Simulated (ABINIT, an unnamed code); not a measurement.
# Do two plane-wave codes agree on AlP (F-43m)?, part 2 of 2

Wanted: a cross-check of GW on AlP (F-43m) between programs and kinds of potentials.

ABINIT 10.8.3.22 (patched build) and the unnamed code; PBE and many-body steps on it, plane waves. Known limits of the many-body steps: not at the basis limit; coarse k mesh.

So far. Step 3 (Screening, 4×4×4 mesh, 110 bands, screening to 141.5 eV): Local fields lower ε∞ by 12 %. On a Γ-centred mesh this coarse the value itself is usually too large, while a short band sum pulls it down. Step 4 (ABINIT, norm-conserving, Godby-Needs plasmon pole): The gap on the mesh goes from 1.56 eV to 2.32 eV, a correction of +0.76 eV.

The database entry behind the starting cell differs from later determinations by our own check (0.1 to 0.3 % short, probably kX units), so it need not match the best structure at ambient conditions.

## Step 6: ABINIT, norm-conserving, contour deformation

This step: G0W0 on PBE, plane waves, norm-conserving pseudopotentials.

run.abi

```
acell 3*1.0 Angstrom
rprim 
  -0.000000000000 2.725500000000 2.725500000000
  2.725500000000 -0.000000000000 2.725500000000
  2.725500000000 2.725500000000 -0.000000000000
ntypat 2
znucl 13 15
natom 2
typat 1 2
xred 
  0.000000000000 0.000000000000 0.000000000000
  0.250000000000 0.250000000000 0.250000000000
pp_dirpath "pseudos"
pseudos "Al.upf, P.upf"
ecut 18
ngkpt 4 4 4
nshiftk 1
shiftk 0 0 0
kptopt 1
chksymbreak 0
istwfk *1
occopt 1
irdwfk 1
optdriver 4
nband 110
gwcalctyp 2
ecutsigx 18
symsigma 1
nkptgw 2
kptgw 
  0.0000000000 0.0000000000 0.0000000000
  0.5000000000 0.5000000000 0.0000000000
bdgw 
  2 8
  3 6
ecuteps 5.2
irdscr 1
indata_prefix "in"
outdata_prefix "out"
tmpdata_prefix "tmp"
```

The run is started by

```sh
abinit run.abi > log
```

Numbers of over 12 decimals in the logs are rounded to 6 here.

Log:

```text
.Version 10.8.3.22 of ABINIT. v10.8.2 released Aug 2026.

 Symmetries : space group F-4 3 m (#216); Bravais cF (face-center cubic)
[... echo of the input left out ...]
== DATASET  1 ==================================================================
-   mpi_nproc: 1, omp_nthreads: -1 (-1 if OMP is not activated)

--- !DatasetInfo
iteration_state: {dtset: 1, }
dimensions: {natom: 2, nkpt: 8, mband: 110, nsppol: 1, nspinor: 1, nspden: 1, mpw: 1008, }
cutoff_energies: {ecut:  18.0, pawecutdg:  -1.0, }
electrons: {nelect:   8.00000000E+00, charge:   0.00000000E+00, occopt:   1.00000000E+00, tsmear:   1.00000000E-02, }

 SIGMA: Calculation of the GW corrections

 Based on a program developped by R.W. Godby, V. Olevano, G. Onida, and L. Reining.
 Incorporated in ABINIT by V. Olevano, G.-M. Rignanese, and M. Torrent.
.Using double precision arithmetic ; gwpc =  8

[... cell and pseudopotentials left out ...]
--------------------------------------------------------------------------------

 ==== K-mesh for the wavefunctions ====
 Number of points in the irreducible wedge :     8
[... list of points left out ...]
 Together with 24 symmetry operations and time-reversal symmetry
 yields    64 points in the full Brillouin Zone.

 ==== Q-mesh for screening function ====
 Number of points in the irreducible wedge :     8
[... list of points left out ...]
 Together with 24 symmetry operations and time-reversal symmetry
 yields    64 points in the full Brillouin Zone.

 vcoul_init : cutoff-mode = AUXILIARY_FUNCTION
 q-points for optical limit:   1
     1)      0.000010    0.000020    0.000030
 setmesh: FFT mesh size selected  =    27x   27x   27
          total number of points  =        19683

 Number of electrons calculated from density =    8.0000; Expected =    8.0000
[...]
number of omega for Sigma on real axis              0
 max omega for Sigma on real axis  [eV]           0.00
 zcut for avoiding poles [eV]                     0.10

 EPSILON^-1 parameters (SCR file):
 dimension of the eps^-1 matrix on file            169
 dimension of the eps^-1 matrix used               169
 number of plane-waves for wavefunctions           965
 number of bands                                   110
 number of q-points in IBZ                           8
 number of frequencies                              24
 number of real frequencies                         16
 number of imag frequencies                          8

 matrix elements of self-energy operator (all in [eV])

 Perturbative Calculation

--- !SelfEnergy_ee
iteration_state: {dtset: 1, }
kpoint     : [   0.000,    0.000,    0.000, ]
spin       : 1
KS_gap     :    3.325
QP_gap     :    4.245
Delta_QP_KS:    0.920
data: !SigmaeeData |
     Band     E0 <VxcDFT>   SigX SigC(E0)      Z dSigC/dE  Sig(E)    E-E0       E
        2   3.875 -11.917 -14.194   1.332   0.756  -0.323 -12.631  -0.714   3.161
        2   0.000   0.000   0.000   0.000   0.000   0.000   0.000   0.000   0.000
        3   3.875 -11.917 -14.194   1.332   0.756  -0.323 -12.631  -0.714   3.161
[...]
--- !SelfEnergy_ee
iteration_state: {dtset: 1, }
kpoint     : [   0.500,    0.500,    0.000, ]
spin       : 1
KS_gap     :    3.679
QP_gap     :    4.548
Delta_QP_KS:    0.869
data: !SigmaeeData |
     Band     E0 <VxcDFT>   SigX SigC(E0)      Z dSigC/dE  Sig(E)    E-E0       E
[...]
6   6.343  -9.002  -4.950  -3.808   0.781  -0.280  -8.811   0.191   6.534
        6   0.000   0.000   0.000  -0.000   0.000   0.000  -0.000  -0.000  -0.000

== END DATASET(S) ==============================================================
================================================================================

 -outvars: echo values of variables after computation  --------
           etotal      0.0000000000E+00
            nband         110
             nkpt           8
          spgroup         216
 [... the other variables as echoed above ...]

 Calculation completed.
```

This step gave:

```yaml
g0w0_gap_on_the_points_computed: 2.352 eV
starting_gap_on_the_mesh: 1.564 eV
k_of_the_valence_top: 0, 0, 0
k_of_the_conduction_bottom: 0.5, 0.5, 0
z_at_the_valence_top: 0.756
z_at_the_conduction_bottom: 0.786
least_direct_g0w0_gap_on_the_computed_points: 4.245 eV
```

Against G0W0 in ABINIT (4×4×4 mesh, 110 bands, screening to 141.5 eV, Godby-Needs plasmon pole), the gap moves by +0.029 eV.

## Step 7: unnamed code, norm-conserving, Godby-Needs plasmon pole

This step: unnamed code; G0W0 on PBE, plane waves, norm-conserving pseudopotentials.

G0W0 replaces the xc potential by the self-energy, built once from these orbitals. Only a window of levels is corrected, while the sums run over the empty bands that the input names.

input.yaml

```yaml
crystal:
  lattice:
    - [0.0, 2.7255, 2.7255]
    - [2.7255, 0.0, 2.7255]
    - [2.7255, 2.7255, 0.0]
  atoms:
    - { symbol: Al, position: [0.0, 0.0, 0.0] }
    - { symbol: P, position: [0.25, 0.25, 0.25] }
kpoints:
  mp_grid: { grid: [4, 4, 4] }
hamiltonian:
  xc: pbe
  pseudopotentials: { kind: nc, accuracy: standard }
scf:
  occupations: { method: fixed }
gw:
  n_empty_bands: 106
  ecut_chi: 141.5
  qp_bands: [v2, c2]
  qp_kpoints: [[0.0, 0.0, 0.0], [0.5, 0.5, 0.0]]
  screening: { model: godby_needs }
  pair_densities: pseudo
  plasmon_pole_fit_frequency: 16.5051
basis:
  ecutwfc: 489.8
```

The run is started by

```sh
dft run input.yaml --threads 1 --pin off --max-ram 1382MiB --backend cpu --events-out ev --progress --plain --runs-dir out
```

Log:

```text
Warning: basis.ecutwfc = 489.8 eV is below the records' recommended 598.650497 eV, and the density's cutoff is lower with it unless basis.ecutrho_ratio is high enough to keep the records' density cutoff: compare with a run at a higher cutoff
Engine: dft, aarch64-unknown-linux-gnu
Pseudopotentials: kind: nc
Pseudopotential: Al, nc, valence charge 3, recommended cutoff 544.227725 eV (normal), Al.nc.paw (PseudoDojo's, or run here from an input of PseudoDojo's; its table is named by hamiltonian.pseudopotentials.accuracy)
Pseudopotential: P, nc, valence charge 5, recommended cutoff 598.650497 eV (normal), P.nc.paw (PseudoDojo's, or run here from an input of PseudoDojo's; its table is named by hamiltonian.pseudopotentials.accuracy)
Functional definition: PBE
  parameter kappa = 0.804
  parameter beta = 0.066725
  exchange = pbe_x(kappa = kappa, mu = beta*pi^2/3)
  correlation = pbe_c(beta = beta)
Crystal: 2 atoms, lattice volume = 40.492 Å³
Basis set: ecut = 489.8 eV, 965 PW (Γ)
Bands: 8, of which v1, the nominal top of the filled ones, is band 4 counted from 1 (3 counted from 0)
Symmetry: 24 space group operations
Space group: F-43m (ITA 216), of the structure as read, at distance tolerance 3.4e-5 Å
k-points: 8 of 64 (time reversal used)
Non-local potential: Al, projectors of the file, l = 0: 2, l = 1: 2, l = 2: 2
Non-local potential: P, projectors of the file, l = 0: 2, l = 1: 2, l = 2: 2
Initial density: superposition of atomic densities (chi_scale 0.1, normalization cell, long waves kept (reshape's long-wave potential 0.00 eV rms))
Initial wavefunctions: pseudopotential atomic-orbital guess
Functional: x = pbe(κ = 0.804, μ = 0.219515), c = pbe(β = 0.066725)
SCF iter   1: F=—  HF=-252.949030 eV  |F-HF|=—  |Δ(HF+E_count)|=         —  Δρ=4.64e-2  dr2=1.14e0  ethr=3.10e-3  ⟨swp⟩=4.4  Hψ=461  notcnv=0  defer=14
preconditioner: auto → none  [insulator: Δε(μ)=2.149 eV  Ē_g=10.219 eV  n_scr=8 (ndim 8)  ℏωp=16.5 eV  f_vac=0.000  ε∞_Penn≈3.6]
SCF iter   2: F=—  HF=-252.658239 eV  |F-HF|=—  |Δ(HF+E_count)|=   2.91e-1  Δρ=1.91e-2  dr2=1.05e-1  ethr=3.10e-3  ⟨swp⟩=3.1  Hψ=190  notcnv=0  defer=10
SCF iter   3: F=—  HF=-252.652217 eV  |F-HF|=—  |Δ(HF+E_count)|=   6.02e-3  Δρ=6.32e-3  dr2=1.20e-2  ethr=1.31e-3  ⟨swp⟩=1.0  Hψ=64  notcnv=0  defer=8
SCF iter   4: F=—  HF=-252.652818 eV  |F-HF|=—  |Δ(HF+E_count)|=   6.01e-4  Δρ=5.30e-4  dr2=8.76e-5  ethr=1.50e-4  ⟨swp⟩=3.0  Hψ=111  notcnv=0  defer=12
SCF iter   5: F=—  HF=-252.652867 eV  |F-HF|=—  |Δ(HF+E_count)|=   4.92e-5  Δρ=4.74e-5  dr2=1.33e-6  ethr=1.10e-6  ⟨swp⟩=2.1  Hψ=103  notcnv=0  defer=12
SCF iter   6: F=-252.652867 eV  HF=-252.652867 eV  |F-HF|=3.37e-8  |Δ(HF+E_count)|=   2.47e-7  Δρ=1.59e-5  dr2=5.54e-8  ethr=1.25e-9  ⟨swp⟩=6.0  Hψ=458  notcnv=0
SCF 1 converged in 6 iterations: F = -252.652867 eV  dr2 = 5.54e-8
NSCF: frozen V_eff on 8 k-points
G₀W₀ screening: q 1/8
[... further progress lines ...]
NSCF: frozen V_eff on 1 k-points
SCF converged after 6 iterations
Free energy (F): -252.652867 eV
Harris-Foulkes:  -252.652867 eV  (|F-HF|=3.37e-8)
Internal energy: -252.652867 eV  (E = F + TS)
E sigma→0 (E₀):  -252.652867 eV
Fermi energy:    5.118052 eV
--- Per-component energies (eV) ---
  E_band       = 5.324519
  E_kinetic    = 92.937111
  E_local      = -85.565866  (includes V_loc(G=0)·N_el)
  E_nonlocal   = 38.277955
  E_hartree    = 25.284066
  E_xc         = -85.912219
  E_vxc        = -90.892760  (∫ρ·V_xc dr)
  E_ewald      = -237.673915
  E_smearing   = -0.000000  (= −TS)
  E_closure    = 0.000000  (closes the sum)
  Σ components = -252.652867   (vs F -252.652867, Δ=0.00e0)
--- Band table (eV; the first three rows and the last of 8) ---
  k-point 0: bands = ["-6.4245", "5.1181", "5.1181", "5.1181", "8.4379", "9.6608", "9.6608", "9.6608"]
  k-point 1: bands = ["-5.7617", "1.9241", "4.6709", "4.6709", "8.4424", "10.2495", "10.2495", "12.0684"]
  k-point 2: bands = ["-4.7279", "-0.4501", "4.3476", "4.3476", "7.9299", "9.9114", "9.9114", "13.3879"]
  k-point 7: bands = ["-4.0065", "0.1708", "1.9160", "2.2729", "9.4272", "11.0639", "11.2532", "11.4845"]
--- G₀W₀: ω_p = 16.5051 eV, 64 q-points, 106 empty bands' worth ---
  eigenvalues of the whole cell's RPA ε∞ on this k-mesh (on a slab, of 1 + 4πα/V) = 10.7837, 10.7837, 10.7837; static W/v taken at q = 0 is 0.092732
  GN-PPA: 392614/1513843 pairs with Re ω̃² < 0 across q-mesh
  bands read: the sum over 110 bands ends inside a degenerate multiplet in 1 slot, whose members it reads at an even weight; the widest, k=0: bands 110 to 112 (counted from 1) at 1/3 each
    ik  band        ε_KS         Σx   Σc(E_QP)       V_xc       Z   E_QP_lin       E_QP  E_QP is
     0     3      5.1181   -14.2971     1.6454   -11.9083  0.7642     4.3705     4.3747  root
     0     4      5.1181   -14.2971     1.6454   -11.9083  0.7642     4.3705     4.3747  root
     0     5      8.4379    -5.4646    -4.4324   -10.0692  0.7772     8.6102     8.6099  root
     0     6      9.6608    -4.9218    -4.4204    -9.5503  0.7748     9.8693     9.8689  root
     6     3      2.9944   -14.1870     2.3712   -10.9682  0.7539     2.1399     2.1468  root
     6     4      2.9944   -14.1870     2.3712   -10.9682  0.7539     2.1399     2.1468  root
     6     5      6.6604    -4.4999    -3.7612    -8.2915  0.7928     6.6909     6.6909  root
     6     6      7.5678    -4.9529    -3.8950    -9.0036  0.7885     7.7237     7.7234  root
```

It took 7 s on 1 thread; peak memory 0.3 GiB.

Reading the cycles: dr2 is the Hartree energy of the density residual (eV), the measure of convergence; HF is the Harris–Foulkes estimate of the energy, which meets the free energy F at convergence.

This step gave:

- G0W0 gap on the points computed: 2.316 eV
- starting gap on the mesh: 1.542 eV
- Z at the valence top: 0.7642
- Z at the conduction bottom: 0.7928
- k of the valence top: 0, 0, 0
- k of the conduction bottom: 0, -0.5, -0.5
- gap by the linearised equation: 2.320 eV

Against G0W0 in ABINIT (4×4×4 mesh, 110 bands, screening to 141.5 eV, Godby-Needs plasmon pole), the gap moves by −0.007 eV.

## Step 8: unnamed code, PAW, contour deformation

This step: G0W0 on PBE, plane waves, PAW.

input.yaml, the sections that differ from step 7:

```yaml
hamiltonian:
  xc: pbe
gw:
  n_empty_bands: 106
  ecut_chi: 141.5
  qp_bands: [v2, c2]
  qp_kpoints: [[0.0, 0.0, 0.0], [0.5, 0.5, 0.0]]
  screening: { model: contour_deformation }
# crystal, kpoints, scf: as in step 7
# basis: removed
```

Log:

```text
[...]
Crystal: 2 atoms, lattice volume = 40.492 Å³
Basis set: ecut = 420 eV, 749 PW (Γ)
Bands: 8, of which v1, the nominal top of the filled ones, is band 4 counted from 1 (3 counted from 0)
Symmetry: 24 space group operations
[...]
k-points: 8 of 64 (time reversal used)
[...]
SCF iter   1: F=—  HF=-1294.336823 eV  |F-HF|=—  |Δ(HF+E_count)|=         —  Δρ=7.70e-4  dr2=2.72e-4  ethr=1.77e-3  ⟨swp⟩=5.2  Hψ=470  notcnv=0  defer=11
[...]
SCF iter   6: F=-1294.336763 eV  HF=-1294.336763 eV  |F-HF|=1.11e-10  |Δ(HF+E_count)|=   1.68e-9  Δρ=7.21e-7  dr2=2.48e-10  ethr=9.97e-11  ⟨swp⟩=5.1  Hψ=489  notcnv=0
SCF 1 converged in 6 iterations: F = -1294.336763 eV  dr2 = 2.48e-10
[...]
NSCF: frozen V_eff on 8 k-points
G₀W₀ screening: q 1/8
[... further progress lines ...]
[...]
SCF converged after 6 iterations
Free energy (F): -1294.336763 eV
[...]
Internal energy: -1294.336763 eV  (E = F + TS)
E sigma→0 (E₀):  -1294.336763 eV
Fermi energy:    5.131165 eV
[...]
--- Band table (eV; the first three rows and the last of 8) ---
[...]
--- G₀W₀: contour deformation, 6 samples at zero and on the imaginary axis and 2 off it, 64 q-points, 106 empty bands' worth ---
[...]
0     3      5.1312   -16.0611     1.5820   -13.8481  0.7623     4.4961     4.5002  root
     0     4      5.1312   -16.0611     1.5820   -13.8481  0.7623     4.4961     4.5002  root
     0     5      8.4755    -8.3968    -4.4015   -13.1211  0.7748     8.7996     8.7983  root
     0     6      9.6767    -6.3082    -4.4726   -11.1286  0.7683    10.0263    10.0245  root
     6     3      3.0129   -15.7792     2.3206   -12.7293  0.7443     2.2750     2.2836  root
     6     4      3.0129   -15.7792     2.3206   -12.7293  0.7443     2.2750     2.2836  root
     6     5      6.6786    -5.2131    -3.7785    -9.0591  0.7905     6.7461     6.7461  root
     6     6      7.5786    -6.0399    -3.9219   -10.1751  0.7865     7.7923     7.7919  root
```

The job ended after 7.8 s (1 thread; peak memory 0.28 GiB).

This step gave:

* G0W0 gap on the points computed: 2.246 eV
* starting gap on the mesh: 1.547 eV
* Z at the valence top: 0.7623
* Z at the conduction bottom: 0.7905
* k of the valence top: 0, 0, 0
* k of the conduction bottom: 0, -0.5, -0.5
* gap by the linearised equation: 2.250 eV

Against G0W0 in ABINIT (4×4×4 mesh, 110 bands, screening to 141.5 eV, contour deformation), the gap moves by −0.106 eV.

## Step 9: unnamed code, norm-conserving, contour deformation

This step: G0W0 on PBE, plane waves, norm-conserving pseudopotentials.

Edit input.yaml of step 8 so:

```diff
@@ -12,2 +12,3 @@
   xc: pbe
+  pseudopotentials: { kind: nc, accuracy: standard }
 scf:
@@ -20 +21,4 @@
   screening: { model: contour_deformation }
+  pair_densities: pseudo
+basis:
+  ecutwfc: 489.8
```

Log:

```text
[...]
Crystal: 2 atoms, lattice volume = 40.492 Å³
Basis set: ecut = 489.8 eV, 965 PW (Γ)
Bands: 8, of which v1, the nominal top of the filled ones, is band 4 counted from 1 (3 counted from 0)
Symmetry: 24 space group operations
[...]
k-points: 8 of 64 (time reversal used)
[...]
0     5      8.4379    -5.4646    -4.4655   -10.0692  0.7724     8.5771     8.5768  root
     0     6      9.6608    -4.9218    -4.4636    -9.5503  0.7665     9.8261     9.8257  root
     6     3      2.9944   -14.1870     2.3386   -10.9682  0.7424     2.1014     2.1143  root
     6     4      2.9944   -14.1870     2.3386   -10.9682  0.7424     2.1014     2.1143  root
     6     5      6.6604    -4.4999    -3.7840    -8.2915  0.7894     6.6680     6.6680  root
     6     6      7.5678    -4.9529    -3.9294    -9.0036  0.7853     7.6892     7.6891  root
[key lines of the parts left out:]
SCF converged after 6 iterations
Free energy (F): -252.652867 eV
Fermi energy:    5.118052 eV
```

Run time: 7.3 s. Hardware: 1 thread; peak memory 0.26 GiB.

This step gave:

```
G0W0 gap on the points computed : 2.356 eV
starting gap on the mesh        : 1.542 eV
k of the valence top            : 0, 0, 0
k of the conduction bottom      : 0, -0.5, -0.5
gap by the linearised equation  : 2.363 eV
```

Against G0W0 in ABINIT (4×4×4 mesh, 110 bands, screening to 141.5 eV, contour deformation), the gap moves by +0.004 eV.

## Step 10: Side by side

Times are wall times on the hardware named with each run, good to a factor of about two. A run's time includes the screening step that it read.

```tsv
run	mesh	bands	screening cutoff (eV)	DFT gap (eV)	gap on the mesh (eV)	direct (eV)	ε∞ used	time
ABINIT, norm-conserving, Godby-Needs plasmon pole	4×4×4	110	141.5	1.564	2.323	4.222	10.69	-
ABINIT, norm-conserving, contour deformation	4×4×4	110	141.5	1.564	2.352	4.245	10.83	-
unnamed code, norm-conserving, Godby-Needs plasmon pole	4×4×4	110	141.5	1.542	2.316	-	10.78	7 s
unnamed code, PAW, contour deformation	4×4×4	110	141.5	1.547	2.246	-	10.77	7.8 s
unnamed code, norm-conserving, contour deformation	4×4×4	110	141.5	1.542	2.356	-	10.78	7.3 s
```

## Step 11: Summary of results

| Quantity | Value |
| --- | --- |
| ABINIT, norm-conserving, Godby-Needs plasmon pole | 2.323 eV |
| ABINIT, norm-conserving, contour deformation | 2.352 eV |
| unnamed code, norm-conserving, Godby-Needs plasmon pole | 2.316 eV |
| unnamed code, PAW, contour deformation | 2.246 eV |
| unnamed code, norm-conserving, contour deformation | 2.356 eV |
| known limits | not at the basis limit; coarse k mesh |

**Reading.** The unnamed code, norm-conserving, Godby-Needs plasmon pole lies −0.007 eV from ABINIT, norm-conserving, Godby-Needs plasmon pole; the starts differ by −0.021 eV and the shifts by +0.015 eV. The unnamed code solves the quasiparticle equation for its root while ABINIT linearises it; linearised, the unnamed code gives 2.320 eV, −0.003 eV from ABINIT. The unnamed code, PAW, contour deformation lies −0.106 eV from ABINIT, norm-conserving, contour deformation; the starts differ by −0.016 eV and the shifts by −0.090 eV. The unnamed code solves the quasiparticle equation for its root while ABINIT linearises it; linearised, the unnamed code gives 2.250 eV, −0.102 eV from ABINIT. The unnamed code, norm-conserving, contour deformation lies +0.004 eV from ABINIT, norm-conserving, contour deformation; the starts differ by −0.021 eV and the shifts by +0.026 eV. The unnamed code solves the quasiparticle equation for its root while ABINIT linearises it; linearised, the unnamed code gives 2.363 eV, +0.011 eV from ABINIT. Rows with PAW differ in potentials and in the treatment of core-valence exchange; only pairs with norm-conserving files and the same frequency model test the programs themselves. The unnamed code builds its density on the GW mesh itself and its time holds the whole chain; ABINIT read a density from a denser mesh. Bands and cutoff are finite, so the gap is not at the basis limit. The miss can reach some tenths of an eV and take either sign; the mesh is an error of its own. In the G0W0 runs levels were corrected at 2 k points alone, so a gap called «on the mesh» is the least over those, and an edge elsewhere would be missed. The 4×4×4 mesh is coarse for this cell (its supercell is 15 Å along the shortest edge). The RPA ε∞ on it, from the PBE start, is 10.78; such meshes misread the long-range screening, most where the gap is narrow.

[Paths, hosts, dates, memory and timing lines, banners, echoed tables and standing remarks are left out of the program output.]

[Logs are printed without paths, hosts, clocks, repeated set-up lines and the standing remarks that a program may print on its own settings, such as how far it seeks lower states.]

[Runs of the session that timed out or met a known fault of the program may be left out.]

[Hosts, paths, dates, database ids (printed as entryN), source tags and the programs' standing remarks are cut or masked in the printed files.]

[G0W0 gaps are taken among the corrected bands and points alone; a level outside them can change the order at an edge.]

[Where the unnamed code stands beside ABINIT at settings called matched, ABINIT's density can come from a denser mesh and the files from another edition; pairs whose starting gaps differed by over 0.03 eV were left out, so agreement reads better than it is.]
